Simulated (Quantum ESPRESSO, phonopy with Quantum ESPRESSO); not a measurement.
# SrO (Fm-3m): thermal conductivity from displaced supercells, part 5 of 5

How well does the lattice of SrO conduct heat, and how do the transport settings change the answer?

Measurements to reproduce:
- thermal conductivity 12 W/m/K near room temperature (given in “Combining the AFLOW GIBBS and Elastic Libraries to efficiently and robustly screen thermo-mechanical properties of solids”, 2017, arXiv:1611.05714)
- thermal conductivity 12 W/m/K near room temperature (given in “Predicting the lattice thermal conductivity of solids by solving the Boltzmann transport equation: AFLOW - AAPL an automated, accurate and efficient framework”, 2017, arXiv:1611.05481)

Quantum ESPRESSO 7.5; DFT LDA, scalar-relativistic, plane waves, GBRV ultrasoft pseudopotentials.

So far, mean eps_inf: step 5 (zone-centre response) 3.87.

The database entry behind the starting cell differs from later determinations by our own check (about 0.5 % short), so it need not match the best structure at ambient conditions.

## (6) Forces on a displaced cell

One atom (for the harmonic constants) or a pair of atoms (for the cubic ones) is moved by a few hundredths of an ångström; the forces on all atoms give a column of force constants. The threshold is tight because the forces are small.

System of this step: SrO. The cell holds 54 atoms: 27 Sr and 27 O. Its edges and angles: a = 10.747 Å, b = 10.747 Å, c = 10.747 Å, α = 60.0°, β = 60.0°, γ = 60.0°. It derives from SrO, repeated 3×3×3.

The input, disp-00001.in:

```
&CONTROL
  calculation = 'scf'
  prefix      = 'x'
  outdir      = './tmp'
  pseudo_dir  = './pseudo'
  tprnfor     = .true.
  disk_io     = 'none'
/
&SYSTEM
  ibrav       = 0
  nat         = 54
  ntyp        = 2
  ecutwfc     = 45.0
  ecutrho     = 270.0
  occupations = 'fixed'
  nbnd        = 218
/
&ELECTRONS
  conv_thr         = 1.0d-11
  mixing_beta      = 0.7
  electron_maxstep = 100
/
ATOMIC_SPECIES
 Sr     87.6200  Sr.upf
 O      15.9990  O.upf
CELL_PARAMETERS angstrom
     0.000000000    7.599000000    7.599000000
     7.599000000    0.000000000    7.599000000
     7.599000000    7.599000000    0.000000000
ATOMIC_POSITIONS crystal
 Sr     0.168527719   0.166666667   0.166666667
 Sr     0.500000000   0.166666667   0.166666667
 Sr     0.833333333   0.166666667   0.166666667
 Sr     0.166666667   0.500000000   0.166666667
 Sr     0.500000000   0.500000000   0.166666667
 Sr     0.833333333   0.500000000   0.166666667
 Sr     0.166666667   0.833333333   0.166666667
 Sr     0.500000000   0.833333333   0.166666667
 Sr     0.833333333   0.833333333   0.166666667
 Sr     0.166666667   0.166666667   0.500000000
 Sr     0.500000000   0.166666667   0.500000000
 Sr     0.833333333   0.166666667   0.500000000
 Sr     0.166666667   0.500000000   0.500000000
 Sr     0.500000000   0.500000000   0.500000000
 Sr     0.833333333   0.500000000   0.500000000
 Sr     0.166666667   0.833333333   0.500000000
 Sr     0.500000000   0.833333333   0.500000000
 Sr     0.833333333   0.833333333   0.500000000
 Sr     0.166666667   0.166666667   0.833333333
 Sr     0.500000000   0.166666667   0.833333333
 Sr     0.833333333   0.166666667   0.833333333
 Sr     0.166666667   0.500000000   0.833333333
 Sr     0.500000000   0.500000000   0.833333333
 Sr     0.833333333   0.500000000   0.833333333
 Sr     0.166666667   0.833333333   0.833333333
 Sr     0.500000000   0.833333333   0.833333333
 Sr     0.833333333   0.833333333   0.833333333
 O      0.000000000   0.000000000   0.000000000
 O      0.333333333   0.000000000   0.000000000
 O      0.666666667   0.000000000   0.000000000
 O      0.000000000   0.333333333   0.000000000
 O      0.333333333   0.333333333   0.000000000
 O      0.666666667   0.333333333   0.000000000
 O      0.000000000   0.666666667   0.000000000
 O      0.333333333   0.666666667   0.000000000
 O      0.666666667   0.666666667   0.000000000
 O      0.000000000   0.000000000   0.333333333
 O      0.333333333   0.000000000   0.333333333
 O      0.666666667   0.000000000   0.333333333
 O      0.000000000   0.333333333   0.333333333
 O      0.333333333   0.333333333   0.333333333
 O      0.666666667   0.333333333   0.333333333
 O      0.000000000   0.666666667   0.333333333
 O      0.333333333   0.666666667   0.333333333
 O      0.666666667   0.666666667   0.333333333
 O      0.000000000   0.000000000   0.666666667
 O      0.333333333   0.000000000   0.666666667
 O      0.666666667   0.000000000   0.666666667
 O      0.000000000   0.333333333   0.666666667
 O      0.333333333   0.333333333   0.666666667
 O      0.666666667   0.333333333   0.666666667
 O      0.000000000   0.666666667   0.666666667
 O      0.333333333   0.666666667   0.666666667
 O      0.666666667   0.666666667   0.666666667
K_POINTS automatic
 2 2 2 0 0 0
```

The run is started by

```bash
$ OMP_NUM_THREADS=1 mpirun -n 4 pw.x -nk 4 -in disp-00001.in > disp-00001.out
```

What it wrote:

```text
[banner, memory and clock lines left out]
Program PWSCF v.7.5

     Message from routine setup:
     using ibrav=0 with symmetry is DISCOURAGED, use correct ibrav instead

     G-vector sticks info

     bravais-lattice index     =            0
     lattice parameter (alat)  =      20.3081  a.u.
     unit-cell volume          =    5922.3754 (a.u.)^3
     number of atoms/cell      =           54
     number of atomic types    =            2
     number of electrons       =       432.00
     number of Kohn-Sham states=          218
     kinetic-energy cutoff     =      45.0000  Ry
     charge density cutoff     =     270.0000  Ry
     scf convergence threshold =      1.0E-11
     mixing beta               =       0.7000
     number of iterations used =            8  plain     mixing
     Exchange-correlation= SLA  PZ   NOGX NOGC
                           (   1   1   0   0   0   0   0)

     celldm(1)=  20.308148  celldm(2)=   0.000000  celldm(3)=   0.000000
     celldm(4)=   0.000000  celldm(5)=   0.000000  celldm(6)=   0.000000

     crystal axes: (cart. coord. in units of alat)
               a(1) = (   0.000000   0.707107   0.707107 )
               a(2) = (   0.707107   0.000000   0.707107 )
               a(3) = (   0.707107   0.707107   0.000000 )

     reciprocal axes: (cart. coord. in units 2 pi/alat)
               b(1) = ( -0.707107  0.707107  0.707107 )
               b(2) = (  0.707107 -0.707107  0.707107 )
               b(3) = (  0.707107  0.707107 -0.707107 )

     PseudoPot. # 1 for Sr read from file:
     ./pseudo/Sr.upf
     Pseudo is Ultrasoft + core correction, Zval = 10.0
     Using radial grid of  883 points,  6 beta functions with:
                l(1) =   0
                l(2) =   0
                l(3) =   1
                l(4) =   1
                l(5) =   2
                l(6) =   2
     Q(r) pseudized with  6 coefficients,  rinner =    1.400   1.400   1.400
                                                       1.400   1.400

     PseudoPot. # 2 for O  read from file:
     ./pseudo/O.upf
     Pseudo is Ultrasoft + core correction, Zval =  6.0
     Using radial grid of  737 points,  5 beta functions with:
                l(1) =   0
                l(2) =   0
                l(3) =   1
                l(4) =   1
                l(5) =   2
     Q(r) pseudized with  8 coefficients,  rinner =    0.900   0.900   0.900
                                                       0.900   0.900

     atomic species   valence    mass     pseudopotential
     Sr               10.00    87.62000     Sr( 1.00)
     O                 6.00    15.99900     O ( 1.00)

      4 Sym. Ops. (no inversion) found ( 2 have fractional translation)

   Cartesian axes

     site n.     atom                  positions (alat units)
         1        Sr     tau(   1) = (   0.2357023   0.2370182   0.2370182  )
         2        Sr     tau(   2) = (   0.2357023   0.4714045   0.4714045  )
         3        Sr     tau(   3) = (   0.2357023   0.7071068   0.7071068  )
         4        Sr     tau(   4) = (   0.4714045   0.2357023   0.4714045  )
         5        Sr     tau(   5) = (   0.4714045   0.4714045   0.7071068  )
         6        Sr     tau(   6) = (   0.4714045   0.7071068   0.9428090  )
         7        Sr     tau(   7) = (   0.7071068   0.2357023   0.7071068  )
         8        Sr     tau(   8) = (   0.7071068   0.4714045   0.9428090  )
         9        Sr     tau(   9) = (   0.7071068   0.7071068   1.1785113  )
        10        Sr     tau(  10) = (   0.4714045   0.4714045   0.2357023  )
[...]
23        Sr     tau(  23) = (   0.9428090   0.9428090   0.7071068  )
        24        Sr     tau(  24) = (   0.9428090   1.1785113   0.9428090  )
        25        Sr     tau(  25) = (   1.1785113   0.7071068   0.7071068  )
        26        Sr     tau(  26) = (   1.1785113   0.9428090   0.9428090  )
        27        Sr     tau(  27) = (   1.1785113   1.1785113   1.1785113  )
        28        O      tau(  28) = (   0.0000000   0.0000000   0.0000000  )
        29        O      tau(  29) = (   0.0000000   0.2357023   0.2357023  )
        30        O      tau(  30) = (   0.0000000   0.4714045   0.4714045  )
        31        O      tau(  31) = (   0.2357023   0.0000000   0.2357023  )
        32        O      tau(  32) = (   0.2357023   0.2357023   0.4714045  )
        33        O      tau(  33) = (   0.2357023   0.4714045   0.7071068  )
        34        O      tau(  34) = (   0.4714045   0.0000000   0.4714045  )
        35        O      tau(  35) = (   0.4714045   0.2357023   0.7071068  )
        36        O      tau(  36) = (   0.4714045   0.4714045   0.9428090  )
        37        O      tau(  37) = (   0.2357023   0.2357023   0.0000000  )
[...]
50        O      tau(  50) = (   0.7071068   0.7071068   0.4714045  )
        51        O      tau(  51) = (   0.7071068   0.9428090   0.7071068  )
        52        O      tau(  52) = (   0.9428090   0.4714045   0.4714045  )
        53        O      tau(  53) = (   0.9428090   0.7071068   0.7071068  )
        54        O      tau(  54) = (   0.9428090   0.9428090   0.9428090  )

     number of k points=     5
                       cart. coord. in units 2pi/alat
[...]
ethr =  1.90E-06,  avg # of iterations =  2.0

     negative rho (up, down):  1.776E+00 0.000E+00

     total energy              =   -2774.92693828 Ry
     estimated scf accuracy    <       0.00460455 Ry

     iteration #  8     ecut=    45.00 Ry     beta= 0.70
     Davidson diagonalization with overlap
     ethr =  1.07E-06,  avg # of iterations =  2.0

     negative rho (up, down):  1.777E+00 0.000E+00

     total energy              =   -2774.92723241 Ry
     estimated scf accuracy    <       0.00033683 Ry

     iteration #  9     ecut=    45.00 Ry     beta= 0.70
     Davidson diagonalization with overlap
     ethr =  7.80E-08,  avg # of iterations =  4.0

     negative rho (up, down):  1.777E+00 0.000E+00

     total energy              =   -2774.92732918 Ry
     estimated scf accuracy    <       0.00002498 Ry

     iteration # 10     ecut=    45.00 Ry     beta= 0.70
     Davidson diagonalization with overlap
     ethr =  5.78E-09,  avg # of iterations =  3.4

[...]
total energy              =   -2774.92732768 Ry
     estimated scf accuracy    <       0.00001644 Ry

[...]
total energy              =   -2774.92732789 Ry
[...]
total energy              =   -2774.92732855 Ry
[...]
total energy              =   -2774.92732859 Ry
[...]
iteration # 14     ecut=    45.00 Ry     beta= 0.70
     Davidson diagonalization with overlap
     ethr =  1.51E-11,  avg # of iterations =  2.0

[...]
total energy              =   -2774.92732859 Ry
     estimated scf accuracy    <       0.00000003 Ry

     iteration # 15     ecut=    45.00 Ry     beta= 0.70
     Davidson diagonalization with overlap
     ethr =  6.47E-12,  avg # of iterations =  3.0

     negative rho (up, down):  1.777E+00 0.000E+00

     total energy              =   -2774.92732859 Ry
     estimated scf accuracy    <          1.5E-09 Ry

     iteration # 16     ecut=    45.00 Ry     beta= 0.70
     Davidson diagonalization with overlap
     ethr =  3.47E-13,  avg # of iterations =  5.0

     negative rho (up, down):  1.777E+00 0.000E+00

     total energy              =   -2774.92732860 Ry
     estimated scf accuracy    <          3.9E-10 Ry

     iteration # 17     ecut=    45.00 Ry     beta= 0.70
     Davidson diagonalization with overlap
     ethr =  1.00E-13,  avg # of iterations =  2.0

     negative rho (up, down):  1.777E+00 0.000E+00

     total energy              =   -2774.92732860 Ry
     estimated scf accuracy    <          4.9E-11 Ry

     iteration # 18     ecut=    45.00 Ry     beta= 0.70
     Davidson diagonalization with overlap
     ethr =  1.00E-13,  avg # of iterations =  1.0

     negative rho (up, down):  1.777E+00 0.000E+00

     End of self-consistent calculation

          k = 0.0000 0.0000 0.0000 ( 30395 PWs)   bands (ev):

   -23.7994 -23.6731 -23.6723 -23.6692 -23.6692 -23.6690 -23.6689 -23.6658
   -23.6657 -23.6315 -23.6310 -23.6297 -23.6296 -23.6289 -23.6281 -23.5899
   -23.5882 -23.5881 -23.5857 -23.5857 -23.5847 -23.5847 -23.5837 -23.5837
   -23.5813 -23.5812 -23.5787  -8.0357  -8.0302  -8.0291  -8.0282  -8.0282
    -8.0282  -8.0263  -8.0213  -7.7436  -7.7379  -7.7306  -7.7303  -7.7302
    -7.7299  -7.7298  -7.7295  -7.7294  -7.7290  -7.7219  -7.7162  -7.4234
    -7.4233  -7.4194  -7.4194  -7.4153  -7.4151  -6.6239  -6.2437  -6.2432
    -6.2403  -6.2400  -6.2398  -6.2387  -6.2387  -6.2377  -6.2375  -6.2372
    -6.2343  -6.2337  -5.7414  -5.7410  -5.7407  -5.7403  -5.7391  -5.7389
    -5.7389  -5.7388  -5.7376  -5.7370  -5.7367  -5.7365  -5.6499  -5.6489
[...]
11.7973  12.2876

          k =-0.3536-0.3536 0.3536 ( 30162 PWs)   bands (ev):

[...]
12.1672  12.1718

          k =-0.7071 0.0000 0.0000 ( 30106 PWs)   bands (ev):

[...]
11.2687  12.7348

          k =-0.3536-0.3536-0.3536 ( 30162 PWs)   bands (ev):

[...]
12.1699  12.1720

          k = 0.0000-0.7071 0.0000 ( 30106 PWs)   bands (ev):

[...]
7.2169   7.2637   7.2647   7.2673   7.2673   7.2724   7.2728   7.2755
     7.2756   7.2760   7.2772   7.2792   7.2812   7.7724   7.7736   7.7737
     7.7748   7.8099   7.8105   7.8138   7.8143   7.8146   7.8152   7.8188
     7.8193   7.8263   7.8514   7.8544   7.8545   7.8571   7.8820   7.8848
     7.8860   7.8897   8.0399   8.0399   8.0444   8.0444   8.1008   8.1008
    11.2686  12.7357

     highest occupied, lowest unoccupied level (ev):     8.1402   11.2686

!    total energy              =   -2774.92732860 Ry
     estimated scf accuracy    <          6.1E-12 Ry

     The total energy is the sum of the following terms:
     one-electron contribution =    -392.80148576 Ry
     hartree contribution      =     436.50342324 Ry
     xc contribution           =    -691.23375156 Ry
     ewald contribution        =   -2127.39551451 Ry

     convergence has been achieved in  18 iterations

     negative rho (up, down):  1.777E+00 0.000E+00

     Forces acting on atoms (cartesian axes, Ry/au):

     atom    1 type  1   force =    -0.00000000   -0.00439831   -0.00439831
     atom    2 type  1   force =    -0.00000000    0.00108019    0.00108019
     atom    3 type  1   force =    -0.00000000    0.00105568    0.00105568
     atom    4 type  1   force =     0.00071015   -0.00021280    0.00035726
     atom    5 type  1   force =     0.00000093    0.00010706    0.00010889
     atom    6 type  1   force =    -0.00070713    0.00036095   -0.00020616
     atom    7 type  1   force =     0.00070713   -0.00020616    0.00036095
     atom    8 type  1   force =    -0.00071015    0.00035726   -0.00021280
     atom    9 type  1   force =    -0.00000093    0.00010889    0.00010706
     atom   10 type  1   force =     0.00071015    0.00035726   -0.00021280
[...]
atom   50 type  2   force =    -0.00000092    0.00008534    0.00008632
     atom   51 type  2   force =     0.00015671    0.00000894   -0.00010143
     atom   52 type  2   force =     0.00000000    0.00005555    0.00005555
     atom   53 type  2   force =    -0.00000000    0.00005606    0.00005606
     atom   54 type  2   force =     0.00000000   -0.00010317   -0.00010317

     Total force =     0.007264     Total SCF correction =     0.000004
     Message from routine punch:
     Nothing written, as per user request (disk_io='none')
```

Run time: 27 min. Hardware: 4 MPI ranks of Arm Neoverse V2, shared host.

Numbers from this step:

* gap on the k-mesh: 3.128 eV

At this level the gap is 3.13 eV on the k-mesh of the self-consistent run, which can miss the band edges.

## (7) Harmonic phonons by phonopy

This step: DFT LDA, scalar-relativistic, plane waves, GBRV ultrasoft pseudopotentials (phonopy with Quantum ESPRESSO 4.10.0 / 7.5).

Run time: 29 min. Hardware: 8 threads.

Numbers from this step:

```yaml
point_group: m-3m
highest_frequency: 473.4 cm⁻¹
debye_temperature_from_the_second_moment: 461 K
lowest_frequency_on_the_path: 0 cm⁻¹
zero_point_energy: 0.08443 eV/cell
gamma_frequencies: 0, 0, 0, 217.3, 217.3, 217.3 cm⁻¹ (negative: imaginary)
```

Phonopy, LO-TO term from ph.x's tensors. Phonon branches along the path, in cm⁻¹:

```csv
point,branch 1,branch 2,branch 3,branch 4,branch 5,branch 6
Γ,0,0,0,217,217,473
halfway,89,89,164,238,238,426
X,127,127,198,246,246,295
halfway,128,143,194,253,272,295
U,127,172,184,267,294,328
jump to K,127,172,184,267,294,328
halfway,95,107,173,253,262,443
Γ,0,0,0,217,217,473
halfway,84,84,155,251,251,457
L,112,112,235,294,294,443
halfway,123,145,211,282,292,392
W,151,171,171,285,285,323
halfway,141,143,191,262,287,295
X,127,127,198,246,246,295
```

The phonon branches as a text plot (rows in cm⁻¹):

```
    464 |****                    ************
    444 |    *                  *            *******
    424 |     **              **                    *
    404 |                   **                       *
    385 |       **                                    *
    365 |                  *                           *
    345 |         *                                     *
    325 |                 *                              ***
    306 |          **    *                                  *
    286 |            *********                 ******************
    266 |              * ***  ***            **             ****
    247 |     ***********       ***        **                 ***
    227 |*****                     ********     ******
    207 |            *      **                 *      **        *
    187 |       ***** ******  **             **         *   ****
    168 |     **         ***    *                       ****
    148 |              **   **   **         *         ** *****
    128 |    *     *********  **           *        *****     ***
    108 |       ***         *****              *******
     89 |  ** **                *****    ** ***
     69 |    *                             *
     49 | ***                      ***  ***
     30 | *                          *  *
     10 |*                            **
         Γ           X  U|K            Γ         L        W     X
```

The modes has structure finer than the step of the table below, so its rows give means over 20 cm⁻¹, whole bins alone (the curve runs from -10 to 497 cm⁻¹). Peaks (cm⁻¹: height): O 279.9: 0.0505, 436.0: 0.00901; Sr 120.6: 0.0408, 193.9: 0.0341.

Phonopy on the run's constants, 19x19x19 mesh, Gaussian sigma 3.6 cm⁻¹. Table of modes by wavenumber; means over each step; values in 1/cm⁻¹/cell:

```
wavenumber (cm⁻¹)        O       Sr
                0   3.4e-6   1.9e-5
               20   4.8e-5   2.8e-4
               40   1.8e-4  0.00118
               60   3.7e-4  0.00295
               80   5.5e-4  0.00645
              100   7.1e-4   0.0167
              120   8.5e-4   0.0373
              140   5.4e-4   0.0235
              160   3.6e-4   0.0136
              180   5.1e-4   0.0137
              200   5.4e-4   0.0224
              220  0.00240  0.00676
              240   0.0126  0.00177
              260   0.0277  0.00104
              280   0.0448   3.3e-4
              300   0.0120   5.2e-5
              320  0.00336   4.2e-5
              340  0.00452   5.3e-5
              360  0.00528   7.4e-5
              380  0.00588   1.1e-4
              400  0.00664   1.8e-4
              420  0.00761   3.0e-4
              440  0.00820   5.4e-4
              460  0.00408   5.4e-4
              480   3.6e-4   6.0e-5
```

Harmonic. Thermo, by row:

| T (K) | F_vib (meV/atom) | S (J/mol-atom/K) | C_V (J/mol-atom/K) |
| --- | --- | --- | --- |
| 0 | 42.22 | 0 | 0 |
| 50 | 42 | 1.657 | 4.268 |
| 100 | 39.79 | 7.121 | 12.03 |
| 150 | 34.56 | 13.02 | 16.95 |
| 200 | 26.41 | 18.31 | 19.71 |
| 250 | 15.7 | 22.9 | 21.32 |
| 300 | 2.78 | 26.88 | 22.31 |
| 350 | -12.07 | 30.37 | 22.95 |
| 400 | -28.63 | 33.47 | 23.39 |
| 450 | -46.7 | 36.24 | 23.7 |
| 500 | -66.15 | 38.75 | 23.92 |
| 550 | -86.83 | 41.04 | 24.09 |
| 600 | -108.7 | 43.14 | 24.23 |
| 650 | -131.5 | 45.08 | 24.33 |
| 700 | -155.3 | 46.89 | 24.41 |
| 750 | -180.1 | 48.58 | 24.48 |
| 800 | -205.7 | 50.16 | 24.53 |
| 850 | -232.1 | 51.65 | 24.58 |
| 900 | -259.2 | 53.05 | 24.62 |
| 950 | -287 | 54.38 | 24.65 |
| 1000 | -315.5 | 55.65 | 24.68 |

No LO-TO term. Modes at Γ, with each element's share of the kinetic energy:

| mode | frequency (cm⁻¹) | symmetry | Sr % | O % |
| --- | --- | --- | --- | --- |
| 1 | 0.0 | T1u | 85 | 15 |
| 2 | 0.0 | T1u | 85 | 15 |
| 3 | 0.0 | T1u | 85 | 15 |
| 4 | 217.3 | T1u | 15 | 85 |
| 5 | 217.3 | T1u | 15 | 85 |
| 6 | 217.3 | T1u | 15 | 85 |

Displacements in mode 6 (217.3 cm⁻¹), the largest set to 1:
```
Sr1  0.00  0.05 -0.18
O2   0.00 -0.28  1.00
```

No mode is imaginary beyond numerical noise along the path.

The time given is that of the 2 pw.x runs on displaced cells behind this step.

## (8) Summary of results

- κ at 300 K: not obtained

In words: The third-order batch did not finish on sound settings.

[Logs are printed without paths, hosts, clocks, repeated set-up lines and the standing remarks that a program may print on its own settings, such as how far it seeks lower states.]

[Hosts, paths, dates, database ids (printed as entryN), source tags and the programs' standing remarks are cut or masked in the printed files.]

[A step with changed settings may run another functional than the one named; its input shows which.]

[Of the runs on displaced cells, only some may be shown.]
